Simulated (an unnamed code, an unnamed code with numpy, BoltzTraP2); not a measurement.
# What limits the mobility in WS2 (Tungstenite)

Aim: how strongly do carriers in WS2 (Tungstenite) couple to the lattice, and what mobility can be expected? The cell was relaxed beforehand at this level; its volume lies 4.8 % under that of the starting entry.

Main program and level: unnamed code; DFT PBEsol+D4, scalar-relativistic, plane waves, PAW.

### 1. The structure

Symmetry: R3m, No. 160, trigonal system. Conventional cell: a = 3.131 Å, b = 3.131 Å, c = 17.903 Å, α = 90.00°, β = 90.00°, γ = 120.00°. W has 6 S at 2.39 Å nearest. Nearest to S lie 3 W at 2.39 Å. S has 3 W at 2.39 Å nearest. Farther neighbours and most contacts between anions are not listed.

### 2. Tight relaxation

The runs that follow take small differences, which need a base closer to rest than an ordinary relaxation gives.

Input file input.yaml:

```yaml
crystal:
  lattice:
    - [1.5654989469, 0.9038412384, 5.967671263]
    - [-1.5654989469, 0.9038412384, 5.967671263]
    - [0.0, -1.8076824768, 5.967671263]
  atoms:
    - { symbol: W, position: [0.9993485747, -0.0006514253, -0.0006514253] }
    - { symbol: S, position: [0.7535829541, 0.7535829541, 0.7535829541] }
    - { symbol: S, position: [0.5783684712, 0.5783684712, 0.5783684712] }
kpoints:
  mp_grid: { grid: [12, 12, 12] }
hamiltonian:
  xc: pbesol
  dispersion: d4
scf:
  occupations: { method: fixed }
output:
  forces: true
  stress: true
  eigenvalues: true
relax:
  adjacent_minimum: "off"
  f_tol: 0.001
  max_steps: 60
  cell: { stress_tol: 0.01 }
```

The run is started by

```sh
dft run input.yaml --threads 2 --pin off --max-ram 5120MiB --backend cpu --events-out ev --progress --plain --runs-dir out
```

Numbers of over 12 decimals in the logs are rounded to 6 here.

What it wrote:

```text
[...]
F+E_penalty+E_count = -12029.86075269 eV   max|allowed force component| = 3.558e-4 eV/Å   (the final SCF, on the basis selected at the relaxed cell)
  cell:  # Å, volume = 50.6535 Å³
    - [1.565499, 0.903842, 5.966407]
    - [-1.565499, 0.903842, 5.966407]
    - [0, -1.807683, 5.966407]
  atoms:
    - { symbol: W, position: [0.999349, -0.000651283, -0.000651283] }
    - { symbol: S, position: [0.753600, 0.753600, 0.753600] }
    - { symbol: S, position: [0.578351, 0.578351, 0.578351] }
[key lines of the parts left out:]
SCF converged after 7 iterations
Free energy (F): -12029.860753 eV
Fermi energy:    12.614088 eV
P = ⅓ Tr σ = 0.0008 GPa (0.008 kbar)
```

Run time: 7.4 s. Hardware: 2 threads of AMD EPYC 9R45, shared host; peak memory 0.55 GiB.

Little changed from the start: no atom moved by 0.005 Å and no cell edge by 0.1 %.

Numbers from this step:

```
free energy                         : -12029.8608 eV
pressure                            : 8.24e-4 GPa
energy per atom                     : -4009.9536 eV
volume per atom                     : 16.88 Å³
VBM k                               : -0.5, -0.5, -0.5
CBM k                               : 0, 0.1667, -0.1667
gap on the ground-state mesh        : 0.8114 eV
direct gap on the ground-state mesh : 1.990 eV
```

### 3. Effective masses

Central differences along 13 directions give the curvature at each extremum. Two step lengths are used, which the caption names.

Input file input.yaml:

```yaml
crystal:
  lattice:
    - [1.5654994936, 0.903841554, 5.9664065407]
    - [-1.5654994936, 0.903841554, 5.9664065407]
    - [0.0, -1.8076831081, 5.9664065407]
  atoms:
    - { symbol: W, position: [0.9993487175, -0.0006512825, -0.0006512825] }
    - { symbol: S, position: [0.7535998049, 0.7535998049, 0.7535998049] }
    - { symbol: S, position: [0.5783514776, 0.5783514776, 0.5783514776] }
kpoints:
  mp_grid: { grid: [12, 12, 12] }
hamiltonian:
  xc: pbesol
  dispersion: d4
scf:
  occupations: { method: gaussian, width: 0.01 }
  n_extra_bands: 9
output:
  eigenvalues: true
  eigenstates:
    kpoints:
      - [0.0, 0.180780121, -0.180780121]
      - [0.001993256, 0.178786865, -0.180780121]
      - [0.001150807, 0.181930928, -0.183081734]
      - [0.007596665, 0.188376785, -0.173183456]
      - [0.002223188, 0.180184419, -0.182407607]
      - [0.000595701, 0.178556933, -0.179152634]
      - [0.006781098, 0.184742329, -0.175408468]
      - [-0.003962208, 0.173999023, -0.186151774]
      [... 151 more points cut here ...]
checkpoint:
  read: start.run
  write: ck
  compress: false
  write_wavefunctions: false
  write_every: 100000
```

What it wrote:

```text
Warning: checkpoint.read: basis.xc_grid differs: saved 2, current 1 (points along each axis for each point of the dense box; where the key is left out runs that use forces, runs that use the stress, dielectric runs by a finite field, finite-displacement phonons, runs of phonons.displacement_patterns under a GGA or a meta-GGA, phonons by method: dfpt, dielectric runs by the response, runs on support functions, runs on [...]
[...]
--- Band table (eV; the first three rows and the last of 189) ---
  k-point 0: bands = [... 9 lower, 10.2278, 10.2278, 11.0822, 11.2427, 14.7317, 14.7317, 15.1022, 15.1022, ... 5 higher]
  k-point 1: bands = [... 9 lower, 9.7874, 10.0297, 11.0532, 11.4045, 14.6429, 14.7664, 14.9119, 15.0390, ... 5 higher]
  k-point 2: bands = [... 9 lower, 9.4401, 9.5746, 10.9735, 11.2528, 14.0226, 14.7659, 14.9558, 15.4443, ... 5 higher]
  k-point 188: bands = [... 9 lower, 8.9479, 10.2829, 10.2829, 12.6141, 14.8324, 14.8324, 14.9304, 14.9304, ... 5 higher]
[key lines of the parts left out:]
SCF converged after 7 iterations
Free energy (F): -12029.860772 eV
Fermi energy:    13.019659 eV
```

Run time: 4.2 s. Hardware: 2 threads; peak memory 0.55 GiB; 8.1 s of CPU time.

This step gave:

```yaml
gap: 0.7902 eV
least_direct_gap_at_the_extrema: 2.218 eV
```

Principal masses from central differences at 0.008 and 0.03 1/Å; none where several bands meet, where no mass tensor could be fitted or where the gap at the point is too small for a parabola; further search points (duplicates, points on the flank of a listed extremum, points without a mass tensor) are left out. Band extrema:

```
      band           point    k1      k2       k3  valleys in the zone  degeneracy  E - E_VBM (eV)  direct gap there (eV)  m1 (m_e)  m2 (m_e)  m3 (m_e)  DOS mass of one valley (m_e)  conductivity mass (m_e)  non-parabolicity (1/eV)
conduction  (0,0.18,-0.18)     0  0.1808  -0.1808                    6           1          0.7902                  2.444     0.393     0.554     0.559                         0.496                    0.489                        -
   valence               T  -0.5    -0.5     -0.5                    1           1               0                  2.218     0.521     0.521     0.835                          0.61                    0.596                        -
```

The refined gap is 0.790 eV, 21 meV under the value on the ground-state mesh, which misses an extremum. Spin–orbit coupling is left out, and with these heavy atoms it can move the edges and change the masses.

### 4. Deformation potentials

Levels of different cells share no zero. Differences between bands need none; single edges are taken against a deep semicore band.

This step: DFT PBEsol+D4, scalar-relativistic, plane waves, PAW (unnamed code with numpy post-processing).

This step gave:

```
modulus for uniform scaling (Voigt)     : 86.8 GPa
conduction volume potential             : 4.027 eV, from the deepest semicore band
valence volume potential                : 1.679 eV, from the deepest semicore band
longitudinal constants                  : 267.8, 267.8, 61.9 GPa, along x, y and z of the run's Cartesian frame, ions relaxed
effective acoustic potentials           : 4.15, 5.11 eV, electrons and holes, as the scattering model takes them: the volume part, with a shear part where a uniaxial potential or b and d were obtained; below cubic symmetry the r.m.s. over the strain directions that were run, each counted once
bulk modulus                            : 51.4 GPa
volume deformation potential of the gap : 2.348 eV, dE_gap/dlnV
pressure coefficient of the gap         : -85.7 meV/GPa
```

Central differences at +-0.005; hydro per unit volume strain; mean over a degenerate set; potential at the nuclei: smooth potential under a Gaussian of 0.2 Å, mean over atoms; neither reference gives absolute potentials. Deformation, by row:

```
strain        band             point  kx (Å⁻¹)  ky (Å⁻¹)  kz (Å⁻¹)  dE/d(strain), from the electrostatic potential at the nuclei (eV)  the same from the deepest semicore band (eV)  lowest branch less the mean (eV)  highest branch less the mean (eV)
 hydro  conduction    (0,0.18,-0.18)     0.363    -0.628         0                                                                  -                                         4.027                                 -                                  -
 hydro  conduction  (0.17,0.5,-0.17)     0.669    -1.159    -0.176                                                                  -                                        -3.607                                 -                                  -
 hydro     valence                 T         0         0    -0.527                                                                  -                                         1.679                                 -                                  -
    xx  conduction    (0,0.18,-0.18)     0.363    -0.628         0                                                                  -                                         5.575                                 -                                  -
    xx  conduction    (0,0.18,-0.18)    -0.726         0         0                                                                  -                                         6.399                                 -                                  -
    xx  conduction  (0.17,0.5,-0.17)     0.669    -1.159    -0.176                                                                  -                                        -5.828                                 -                                  -
    xx  conduction  (0.17,0.5,-0.17)    -0.669     1.159    -0.176                                                                  -                                        -5.806                                 -                                  -
    xx     valence                 T         0         0    -0.527                                                                  -                                         5.089                                 -                                  -
    zz  conduction    (0,0.18,-0.18)     0.363    -0.628         0                                                                  -                                         0.403                                 -                                  -
    zz  conduction  (0.17,0.5,-0.17)     0.669    -1.159    -0.176                                                                  -                                         0.785                                 -                                  -
    zz     valence                 T         0         0    -0.527                                                                  -                                        -5.122                                 -                                  -
```

One per cent more volume, by uniform scaling, moves the gap of 0.79 eV by +23 meV.

### 5. Linear response at Γ

Polar scattering is set by the two dielectric constants and the longitudinal optical modes, which linear response at the zone centre gives.

This step: DFT PBEsol+D4, scalar-relativistic, plane waves, PAW (unnamed code).

input.yaml, the sections that differ from step 3:

```yaml
scf:
  occupations: { method: fixed }
output:
  eigenvalues: true
phonons:
  method: dfpt
  dielectric: true
  rigid_motions: translations
# crystal, kpoints, hamiltonian: as in step 3
# checkpoint: removed
```

What it wrote:

```text
[...]
Crystal: 3 atoms, lattice volume = 50.653 Å³
Basis set: ecut = 420 eV, 997 PW (Γ), exchange–correlation on 90×90×90 points (8 copies of the dense FFT grid, shifted against one another)
Bands: 17, of which v1, the nominal top of the filled ones, is band 13 counted from 1 (12 counted from 0)
Symmetry: 6 space group operations
k-points: 476 of 1728 (irreducible under 2 space group operations, time reversal used)
[...]
optical modes at Γ + LO–TO along q̂ = [1.0000, 0.0000, 0.0000]:
      ω (cm⁻¹)  modes    IR ((D/Å)²/amu)
[...]
optical modes at Γ + LO–TO along q̂ = [0.0000, 1.0000, 0.0000]:
      ω (cm⁻¹)  modes    IR ((D/Å)²/amu)
[...]
optical modes at Γ + LO–TO along q̂ = [0.0000, 0.0000, 1.0000]:
      ω (cm⁻¹)  modes    IR ((D/Å)²/amu)
        301.55      2             0.0004
        356.95      2             0.4149
        424.95      1             0.0004
        439.03      1             0.2379
[key lines of the parts left out:]
SCF converged after 10 iterations
Free energy (F): -12029.860753 eV
Fermi energy:    12.614089 eV
```

The job ended after 2.4 min (2 threads; peak memory 1.9 GiB; 4.6 min of CPU time).

This step gave:

```yaml
cbm_k: 0.1667, -0.1667, 0
point_group: 3m
```

ε∞:

```
14.47  0.00  0.00
 0.00 14.47  0.00
 0.00  0.00  7.47
```

ε₀ (ions relaxed, fixed cell):

```
14.54  0.00  0.00
 0.00 14.54  0.00
 0.00  0.00  7.52
```

Born charge (rows field, columns displacement) (e), principal values of the symmetric part by kind of site:

```
atom  atoms with these values      low   middle     high     mean
  W1                        1  -0.6894  -0.6537  -0.6537  -0.6656
  S2                        1   0.3400   0.3400   0.4173   0.3658
  S3                        1   0.2721   0.3137   0.3137   0.2998
```

In full for S3:

```
0.3137 0.0000 0.0000
0.0000 0.3137 0.0000
0.0000 0.0000 0.2721
```

Transverse modes. Infrared lines, with heights relative to the strongest:

```
position (cm⁻¹)  label  IR intensity ((D/A)^2/amu), degenerate modes summed, relative
            302      E                                                            0.1
            357      E                                                            100
            425     A1                                                            0.1
            438     A1                                                             57
```

No LO-TO term; unit eigenvectors of the mass-weighted matrix. Modes at Γ, with each element's share of the kinetic energy:

```
mode  frequency (cm⁻¹)  symmetry  W %  S %
   1               0.0         -   74   26
   2               0.0         -   74   26
   3               0.0         -   74   26
   4             301.6         E    0  100
   5             301.6         E    0  100
   6             356.9         E   26   74
   7             356.9         E   26   74
   8             424.9        A1    0  100
   9             437.5        A1   25   75
```

Displacements in mode 5 (301.6 cm⁻¹), the largest set to 1:
```
W1   0.00  0.00  0.00
S2  -0.99 -0.13  0.00
S3   1.00  0.13  0.00
```

Displacements in mode 9 (437.5 cm⁻¹), the largest set to 1:
```
W1   0.00  0.00 -0.30
S2   0.00  0.00  1.00
S3   0.00  0.00  0.73
```

The ions add only 0.06 to the dielectric constant, as the Born charges are small.

### 6. Polaron and mobility models

The masses and dielectric data now enter closed formulas: Feynman's polaron for polar coupling, and, with the potentials and the stiffness, relaxation times for acoustic, polar and impurity scattering.

This step: DFT PBEsol+D4, scalar-relativistic, plane waves, PAW (unnamed code with numpy post-processing).

This step gave:

* electron hydrogenic level: 44.7 meV, effective-mass donor or acceptor, conductivity mass and static constant
* electron bohr radius: 13.2 Å
* hole hydrogenic level: 54.5 meV, effective-mass donor or acceptor, conductivity mass and static constant
* hole bohr radius: 10.8 Å
* Fröhlich estimate of the gap shift: -0.5 meV, zero-point, weak-coupling estimate
* Wannier exciton binding: 24.8, 24.5 meV, with eps_inf and with eps_static

Parabolic valleys; elastic rates added, polar scattering with in-scattering (Rode's ladder). Electrons at 300 K, model:

```
n = N_ionised (cm^-3)  mobility (cm²/Vs)  |S| (uV/K)  conductivity (S/cm)  power factor (uW/cm K²)
              1.00e15               3270        1113                0.524                     0.65
              1.00e16               2710         931                 4.34                     3.76
              1.00e17               1630         768                 26.1                     15.4
              1.00e18                665         610                  107                     39.7
              1.00e19                259         415                  415                     71.4
              1.00e20                178         188                 2850                      101
```

(Part 1 of 2 ends here.)

[Launcher and loader lines and one remark on files are left out of these logs.]

[Logs are printed without paths, hosts, clocks, repeated set-up lines and the standing remarks that a program may print on its own settings, such as how far it seeks lower states.]

[Hosts, paths, dates, database ids (printed as entryN), source tags and the programs' standing remarks are cut or masked in the printed files.]
